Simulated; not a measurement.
**Polarisability and absorbance of two-dimensional WS2**

Wanted: the polarisability per area and the absorbance of a WS2 sheet.

Method: DFT, PBE, plane-wave PAW, default files, scalar-relativistic, independent-particle optical response without local fields.

**1. Starting point**

The cell holds 3 atoms: 1 W and 2 S. Cell: a = 3.180 Å, b = 3.180 Å, c = 30.050 Å, α = 90.0°, β = 90.0°, γ = 120.0°. It derives from WS2. One layer cut from layered WS2. Vacuum lies along c. The height across the vacuum is the one that the program set for its solve, not the one typed.

Coordinates:

```cif
data_structure
_symmetry_space_group_name_H-M 'P 1'
_symmetry_Int_Tables_number 1
_cell_length_a 3.1800
_cell_length_b 3.1800
_cell_length_c 30.0500
_cell_angle_alpha 90.000
_cell_angle_beta 90.000
_cell_angle_gamma 120.000
_cell_volume 263.17
loop_
_atom_site_label
_atom_site_type_symbol
_atom_site_fract_x
_atom_site_fract_y
_atom_site_fract_z
_atom_site_occupancy
W1 W 0.00000 0.00000 0.31822 1
S2 S 0.33333 0.66667 0.26622 1
S3 S 0.33333 0.66667 0.37022 1
```

**2. Relaxation**

Spectra hang on bond lengths, so the cell is first brought to its minimum.

This step: DFT, PBE, plane-wave PAW, default files, scalar-relativistic, relaxation.

input.yaml

```yaml
crystal:
  lattice:
    - [3.18, 0.0, 0.0]
    - [-1.59, 2.75396078, 0.0]
    - [0.0, 0.0, 19.125]
  atoms:
    - { symbol: W, position: [0.0, 0.0, 0.5] }
    - { symbol: S, position: [0.33333333, 0.66666667, 0.41830065] }
    - { symbol: S, position: [0.33333333, 0.66666667, 0.58169935] }
  periodic: [true, true, false]
kpoints:
  mp_grid: { grid: [10, 10, 1] }
scf:
  occupations: { method: fermi_dirac, width: 0.05 }
hamiltonian:
  xc: pbe
  pseudopotentials: { kind: paw }
output:
  forces: true
  stress: true
relax:
  f_tol: 0.02
  max_steps: 50
  cell: {}
```

The run is started by

```bash
> dft run input.yaml --threads 4 --pin off --max-ram 8192MiB --backend cpu --events-out ev --progress --plain --runs-dir out
```

Numbers of over 12 decimals in the logs are rounded to 6 here.

The program printed:

```text
Warning: crystal.periodic: the lattice vector that does not repeat stood 0.000° off the slab's normal, 19.125 Å along it as the deck builds it. The run solves the slab on a vector along the normal, 30.050 Å long, with every atom where it was (on the deck's vector they left 16.00 Å outside them, and the widest stretch free of ions among them is 1.56 Å). A fractional position that the run reports is one of the run's ce [...]
crystal.periodic: the lattice vector that does not repeat stood 0.000° off the slab's normal, 19.125 Å along it as the deck builds it. The run solves the slab on a vector along the normal, 30.050 Å long, with every atom where it was (on the deck's vector they left 16.00 Å outside them, and the widest stretch free of ions among them is 1.56 Å). A fractional position that the run reports is one of the run's cell, which [...]
Engine: dft, aarch64-unknown-linux-gnu
Pseudopotentials: kind: paw
Pseudopotential: W, paw, valence charge 14, recommended cutoff 420 eV (normal), W.paw
Pseudopotential: S, paw, valence charge 6, recommended cutoff 420 eV (normal), S.paw
Functional definition: PBE
  parameter kappa = 0.804
  parameter beta = 0.066725
  exchange = pbe_x(kappa = kappa, mu = beta*pi^2/3)
  correlation = pbe_c(beta = beta)
Crystal: 3 atoms, lattice volume = 263.166 Å³
Basis set: ecut = 420 eV, 5213 PW (Γ), exchange–correlation on 48×48×432 points (8 copies of the dense FFT grid, shifted against one another)
Bands: 17, of which v1, the nominal top of the filled ones, is band 13 counted from 1 (12 counted from 0)
Symmetry: 12 space group operations
Space group: P-6m2 (ITA 187), of the structure as read, at distance tolerance 6.4e-5 Å
k-points: 14 of 100 (time reversal used)
Non-local potential: W, projectors of the file, l = 0: 3, l = 1: 2, l = 2: 2, l = 3: 1
Non-local potential: S, projectors of the file, l = 0: 2, l = 1: 2, l = 2: 2
PAW form: soft (Blöchl's): semilocal exchange-correlation on the pseudo side does not see the compensation charge
PAW one-centre angular grid: W, 590 points (default); XC on 64 Gauss nodes
PAW one-centre angular grid: S, 110 points (default); XC on 64 Gauss nodes
Initial density: superposition of atomic densities (neutral atoms: chi_scale 0, normalization atom), corrected by the library's trained network
Initial wavefunctions: pseudopotential atomic-orbital guess
Functional: x = pbe(κ = 0.804, μ = 0.219515), c = pbe(β = 0.066725)
SCF iter   1: F=—  HF=-12191.427576 eV  |F-HF|=—  |Δ(HF+E_count)|=         —  Δρ=2.60e-3  dr2=2.33e-2  ethr=1.77e-3  ⟨swp⟩=14.9  Hψ=2363  notcnv=0
preconditioner: auto → none  [insulator: Δε(μ)=1.984 eV  Ē_g=8.718 eV  σ=0.050 eV  W_gap=1.00  n_scr=16 (ndim 8)  ℏωp=9.7 eV  f_vac=0.766  D(μ)=0.00/eV (n_scr^D=0)  ε∞_Penn≈2.2]
SCF iter   2: F=—  HF=-12191.441891 eV  |F-HF|=—  |Δ(HF+E_count)|=   1.43e-2  Δρ=2.85e-3  dr2=7.01e-2  ethr=8.97e-5  ⟨swp⟩=4.9  Hψ=840  notcnv=0
SCF iter   3: F=—  HF=-12191.432056 eV  |F-HF|=—  |Δ(HF+E_count)|=   9.84e-3  Δρ=9.78e-4  dr2=1.70e-3  ethr=8.97e-5  ⟨swp⟩=3.1  Hψ=461  notcnv=0
SCF iter   4: F=—  HF=-12191.433979 eV  |F-HF|=—  |Δ(HF+E_count)|=   1.92e-3  Δρ=1.91e-4  dr2=6.08e-5  ethr=6.52e-6  ⟨swp⟩=3.8  Hψ=532  notcnv=0
SCF iter   5: F=—  HF=-12191.434026 eV  |F-HF|=—  |Δ(HF+E_count)|=   4.77e-5  Δρ=4.96e-5  dr2=2.63e-6  ethr=2.34e-7  ⟨swp⟩=3.5  Hψ=568  notcnv=0
SCF iter   6: F=—  HF=-12191.434031 eV  |F-HF|=—  |Δ(HF+E_count)|=   4.68e-6  Δρ=1.11e-5  dr2=1.34e-7  ethr=1.01e-8  ⟨swp⟩=3.4  Hψ=533  notcnv=0
SCF iter   7: F=-12191.434031 eV  HF=-12191.434031 eV  |F-HF|=3.70e-8  |Δ(HF+E_count)|=   2.24e-7  Δρ=1.54e-6  dr2=3.07e-9  ethr=3.85e-10  ⟨swp⟩=8.0  Hψ=1284  notcnv=0
SCF 1 converged in 7 iterations: F = -12191.434031 eV  dr2 = 3.07e-9
  greatest PAW one-centre occupation: 1.000 electrons in one spin orbital (limit 2), on the W atom at site 0 (counted from 0), in its partial waves of l = 0
relax step   1: F+E_penalty+E_count = -12191.43403122 eV  Δ(F+E_penalty+E_count) = +0.000e0 eV  max|allowed force component| = 2.233e-1 eV/Å  Δτ_max = 0.0000 Å  P = +0.877 N/m  Ω = 263.166 Å³  fix = [c, alpha, beta]  reactions: c +0.000 N/m  (7 SCF iters, dr2 threshold 1.00e-7 eV, accepted)
Crystal: 3 atoms, lattice volume = 264.035 Å³
Basis set: ecut = 420 eV, 5237 PW (Γ), exchange–correlation on 48×48×432 points (8 copies of the dense FFT grid, shifted against one another)
Initial density: handed on by an earlier stage of this run
Initial wavefunctions: those handed on with the density
iter 1 solved again at ethr=9.43e-6 eV; its pass at ethr=3.10e-3 eV (dr2=2.45e-3 eV) is discarded
SCF iter   1: F=—  HF=-12191.436890 eV  |F-HF|=—  |Δ(HF+E_count)|=         —  Δρ=6.63e-4  dr2=2.29e-3  ethr=9.43e-6  ⟨swp⟩=3.6  Hψ=2139  notcnv=0
preconditioner: auto → none  [insulator: Δε(μ)=2.103 eV  Ē_g=8.670 eV  σ=0.050 eV  W_gap=1.00  n_scr=16 (ndim 8)  ℏωp=9.7 eV  f_vac=0.766  D(μ)=0.00/eV (n_scr^D=0)  ε∞_Penn≈2.3]
SCF iter   2: F=—  HF=-12191.437535 eV  |F-HF|=—  |Δ(HF+E_count)|=   6.45e-4  Δρ=8.14e-4  dr2=6.71e-3  ethr=8.81e-6  ⟨swp⟩=3.2  Hψ=543  notcnv=0  recentre
SCF iter   3: F=—  HF=-12191.436514 eV  |F-HF|=—  |Δ(HF+E_count)|=   1.02e-3  Δρ=3.03e-4  dr2=3.06e-4  ethr=8.81e-6  ⟨swp⟩=3.2  Hψ=467  notcnv=0
SCF iter   4: F=—  HF=-12191.436471 eV  |F-HF|=—  |Δ(HF+E_count)|=   4.23e-5  Δρ=7.13e-5  dr2=1.14e-5  ethr=1.18e-6  ⟨swp⟩=2.9  Hψ=448  notcnv=0
SCF iter   5: F=—  HF=-12191.436456 eV  |F-HF|=—  |Δ(HF+E_count)|=   1.57e-5  Δρ=3.42e-5  dr2=1.50e-6  ethr=4.40e-8  ⟨swp⟩=3.2  Hψ=483  notcnv=0
SCF iter   6: F=-12191.436456 eV  HF=-12191.436456 eV  |F-HF|=7.67e-8  |Δ(HF+E_count)|=   3.36e-8  Δρ=1.01e-5  dr2=1.89e-7  ethr=1.15e-9  ⟨swp⟩=7.9  Hψ=1263  notcnv=0
SCF 2 converged in 6 iterations: F = -12191.436456 eV  dr2 = 1.89e-7
relax step   2: F+E_penalty+E_count = -12191.43645568 eV  Δ(F+E_penalty+E_count) = -2.424e-3 eV  max|allowed force component| = 1.015e-1 eV/Å  Δτ_max = 0.0146 Å  P = -0.087 N/m  Ω = 264.035 Å³  energy of the carried Pulay correction = -3.090e-5 eV  fix = [c, alpha, beta]  reactions: c +0.000 N/m  (6 SCF iters, dr2 threshold 3.00e-7 eV, accepted)
Crystal: 3 atoms, lattice volume = 264.617 Å³
Basis set: ecut = 420 eV, 5249 PW (Γ), exchange–correlation on 48×48×432 points (8 copies of the dense FFT grid, shifted against one another)
iter 1 solved again at ethr=4.66e-7 eV; its pass at ethr=3.10e-3 eV (dr2=1.21e-4 eV) is discarded
SCF iter   1: F=—  HF=-12191.437029 eV  |F-HF|=—  |Δ(HF+E_count)|=         —  Δρ=2.34e-4  dr2=1.31e-4  ethr=4.66e-7  ⟨swp⟩=4.4  Hψ=2315  notcnv=0
preconditioner: auto → none  [insulator: Δε(μ)=2.031 eV  Ē_g=8.673 eV  σ=0.050 eV  W_gap=1.00  n_scr=16 (ndim 8)  ℏωp=9.7 eV  f_vac=0.766  D(μ)=0.00/eV (n_scr^D=0)  ε∞_Penn≈2.2]
SCF iter   2: F=—  HF=-12191.437009 eV  |F-HF|=—  |Δ(HF+E_count)|=   2.03e-5  Δρ=1.22e-4  dr2=8.91e-5  ethr=4.66e-7  ⟨swp⟩=3.1  Hψ=453  notcnv=0
SCF iter   3: F=—  HF=-12191.437009 eV  |F-HF|=—  |Δ(HF+E_count)|=   9.38e-8  Δρ=1.17e-4  dr2=9.93e-5  ethr=3.43e-7  ⟨swp⟩=2.9  Hψ=424  notcnv=0
SCF iter   4: F=—  HF=-12191.436993 eV  |F-HF|=—  |Δ(HF+E_count)|=   1.51e-5  Δρ=2.59e-5  dr2=7.35e-7  ethr=3.43e-7  ⟨swp⟩=3.1  Hψ=386  notcnv=0
SCF iter   5: F=-12191.436994 eV  HF=-12191.436994 eV  |F-HF|=2.52e-8  |Δ(HF+E_count)|=   1.03e-7  Δρ=7.97e-6  dr2=9.23e-8  ethr=1.15e-9  ⟨swp⟩=8.8  Hψ=1362  notcnv=0
SCF 3 converged in 5 iterations: F = -12191.436994 eV  dr2 = 9.23e-8
relax step   3: F+E_penalty+E_count = -12191.43699355 eV  Δ(F+E_penalty+E_count) = -5.379e-4 eV  max|allowed force component| = 2.940e-3 eV/Å  Δτ_max = 0.0066 Å  P = -0.068 N/m  Ω = 264.617 Å³  energy of the carried Pulay correction = -5.155e-5 eV  fix = [c, alpha, beta]  reactions: c +0.000 N/m  (5 SCF iters, dr2 threshold 3.00e-7 eV, accepted)
[...]
relax step   4: F+E_penalty+E_count = -12191.43701897 eV  Δ(F+E_penalty+E_count) = -2.542e-5 eV  max|allowed force component| = 4.879e-5 eV/Å  Δτ_max = 0.0006 Å  P = +0.002 N/m  Ω = 264.390 Å³  energy of the carried Pulay correction = -4.349e-5 eV  fix = [c, alpha, beta]  reactions: c +0.000 N/m  (5 SCF iters, dr2 threshold 6.70e-9 eV, accepted)
Initial wavefunctions: pseudopotential atomic-orbital guess (no wavefunctions were taken with the density)
iter 1 solved again at ethr=1.23e-7 eV; its pass at ethr=3.10e-3 eV (dr2=3.21e-5 eV) is discarded
SCF iter   1: F=—  HF=-12191.436913 eV  |F-HF|=—  |Δ(HF+E_count)|=         —  Δρ=1.40e-5  dr2=1.59e-8  ethr=1.23e-7  ⟨swp⟩=6.9  Hψ=3682  notcnv=0
preconditioner: auto → none  [insulator: Δε(μ)=2.043 eV  Ē_g=8.678 eV  σ=0.050 eV  W_gap=1.00  n_scr=16 (ndim 8)  ℏωp=9.7 eV  f_vac=0.766  D(μ)=0.00/eV (n_scr^D=0)  ε∞_Penn≈2.2]
SCF iter   2: F=—  HF=-12191.437000 eV  |F-HF|=—  |Δ(HF+E_count)|=   8.62e-5  Δρ=7.00e-6  dr2=3.76e-9  ethr=6.12e-11  ⟨swp⟩=5.2  Hψ=797  notcnv=0
SCF iter   3: F=—  HF=-12191.437059 eV  |F-HF|=—  |Δ(HF+E_count)|=   5.94e-5  Δρ=7.59e-7  dr2=3.11e-9  ethr=1.44e-11  ⟨swp⟩=4.6  Hψ=560  notcnv=0
SCF iter   4: F=—  HF=-12191.437059 eV  |F-HF|=—  |Δ(HF+E_count)|=   4.22e-7  Δρ=3.95e-7  dr2=5.87e-10  ethr=1.20e-11  ⟨swp⟩=3.1  Hψ=405  notcnv=0
SCF iter   5: F=—  HF=-12191.437060 eV  |F-HF|=—  |Δ(HF+E_count)|=   5.77e-7  Δρ=1.27e-7  dr2=2.64e-11  ethr=2.26e-12  ⟨swp⟩=3.4  Hψ=449  notcnv=0
SCF iter   6: F=-12191.437060 eV  HF=-12191.437060 eV  |F-HF|=1.68e-8  |Δ(HF+E_count)|=   1.65e-7  Δρ=3.22e-8  dr2=6.46e-12  ethr=1.00e-12  ⟨swp⟩=11.0  Hψ=1668  notcnv=0
SCF 5 converged in 6 iterations: F = -12191.437060 eV  dr2 = 6.46e-12
relax step   5: F+E_penalty+E_count = -12191.43706019 eV  Δ(F+E_penalty+E_count) = -4.122e-5 eV  max|allowed force component| = 3.194e-5 eV/Å  Δτ_max = 0.0000 Å  P = +0.002 N/m  Ω = 264.390 Å³  fix = [c, alpha, beta]  reactions: c +0.000 N/m  stress off target by 2.03e-3 N/m on what of the cell is left free  SCF on the basis re-selected at this cell (its energy is not comparable with the rows above)  (6 SCF iters)
basis re-selected at this cell: Δ(F+E_penalty+E_count) = -4.122e-5 eV, ΔP = -0.000 N/m vs the last step (what re-selecting the basis moved, of the pressure what is left beyond the Pulay correction that the steps carried, after the strain that the cell walked since its last selection, with what the two solves' SCF thresholds leave and, on support functions, any second-order correction that the steps lacked; it is no m [...]
SCF converged after 6 iterations
Free energy (F): -12191.437060 eV
Harris-Foulkes:  -12191.437060 eV  (|F-HF|=1.68e-8)
Internal energy: -12191.437060 eV  (E = F + TS)
E sigma→0 (E₀):  -12191.437060 eV
Fermi energy:    -4.763579 eV
--- Per-component energies (eV) ---
  E_band       = -622.375680
  E_kinetic    = 664.995791
  E_local      = -43832.157813  (includes V_loc(G=0)·N_el)
  E_nonlocal   = 57.243478
  E_hartree    = 21518.434520
  E_xc         = -461.628576
  E_vxc        = -414.305158  (∫ρ·V_xc dr)
  E_paw        = -9763.056926  (= ΣΔE_a)
  E_vpaw       = -135.020717  (= ΣTr[D̂ρ^β])
  E_aug_tail   = -0.000060  (compensation charges beyond the density's cutoff)
  E_ewald      = 19624.732524
  E_smearing   = -0.000000  (= −TS)
  E_closure    = -0.000000  (closes the sum)
  Σ components = -12191.437060   (vs F -12191.437060, Δ=0.00e0)
--- Forces (eV/Å), atoms counted from 1 ---
  atom   1  W     -0.00000000    -0.00000000    -0.00000000
  atom   2  S     -0.00000000     0.00000000    -0.00003194
  atom   3  S     -0.00000000    -0.00000000     0.00003194
  max |Σ_I F_I| component: 1.16e-17 eV/Å
--- 2D stress c σ (N/m, compression-positive) ---
        0.002025       0.000000       0.000000
        0.000000       0.002025       0.000000
        0.000000       0.000000       0.000000
  P = ½ c Tr σ = 0.0020 N/m
--- Relaxed structure (4 steps of the walk, 4 accepted, 1 SCFs on fresh bases) ---
  F+E_penalty+E_count = -12191.43706019 eV   max|allowed force component| = 3.194e-5 eV/Å   (the final SCF, on the basis selected at the relaxed cell)
  cell:  # Å, volume = 264.3896 Å³
    - [3.187386, 0.0, 0.0]
    - [-1.593693, 2.760357, 0.0]
    - [0.0, 0.0, 30.050000275]
  atoms:
    - { symbol: W, position: [4.1119371588776426e-18, 5.345518265181901e-17, 0.318220] }
    - { symbol: S, position: [0.333333, 0.666667, 0.265935] }
    - { symbol: S, position: [0.333333, 0.666667, 0.370504] }
```

Wall time 6.5 s (4 threads of Arm Neoverse V2, shared host); peak memory 0.49 GiB; 24 s of CPU time.

With the open boundary the program solves in a cell lengthened to 30.1 Å along the normal; volumes below are of that cell.

Step by step:

```
step  energy less that of the first step (eV)  largest force component (eV/Å)  volume (Å³)
   1                                   0.0000                          0.2233       263.17
   2                                  -0.0024                          0.1015       264.03
   3                                  -0.0030                          0.0029       264.62
   4                                  -0.0030                          0.0000       264.39
  5*                                  -0.0030                          0.0000       264.39
```

Relaxation steps marked * repeat the geometry before them on a plane-wave basis chosen anew for their cell, so energy and pressure can jump there.

The run keeps the 12 symmetry operations that it works with, so distortions that break them were not tested.

```
cell as run  before  after  change
      a (Å)   3.180  3.187  +0.2 %
      b (Å)   3.180  3.187  +0.2 %
```

The relaxed structure:

```xyz
3
Lattice="3.1874 0.0000 0.0000 -1.5937 2.7604 0.0000 0.0000 0.0000 30.0500" Properties=species:S:1:pos:R:3
W     0.0000    0.0000    9.5625
S     0.0000    1.8402    7.9913
S     0.0000    1.8402   11.1337
```

The relaxation ends with a largest force component of 3.2e-5 eV/Å.

[end of part 1 of 2]

[Logs are printed without paths, hosts, clocks, repeated set-up lines and the standing remarks that a program may print on its own settings, such as how far it seeks lower states.]

[Hosts, paths, dates, database ids (printed as entryN), source tags and the programs' standing remarks are cut or masked in the printed files.]
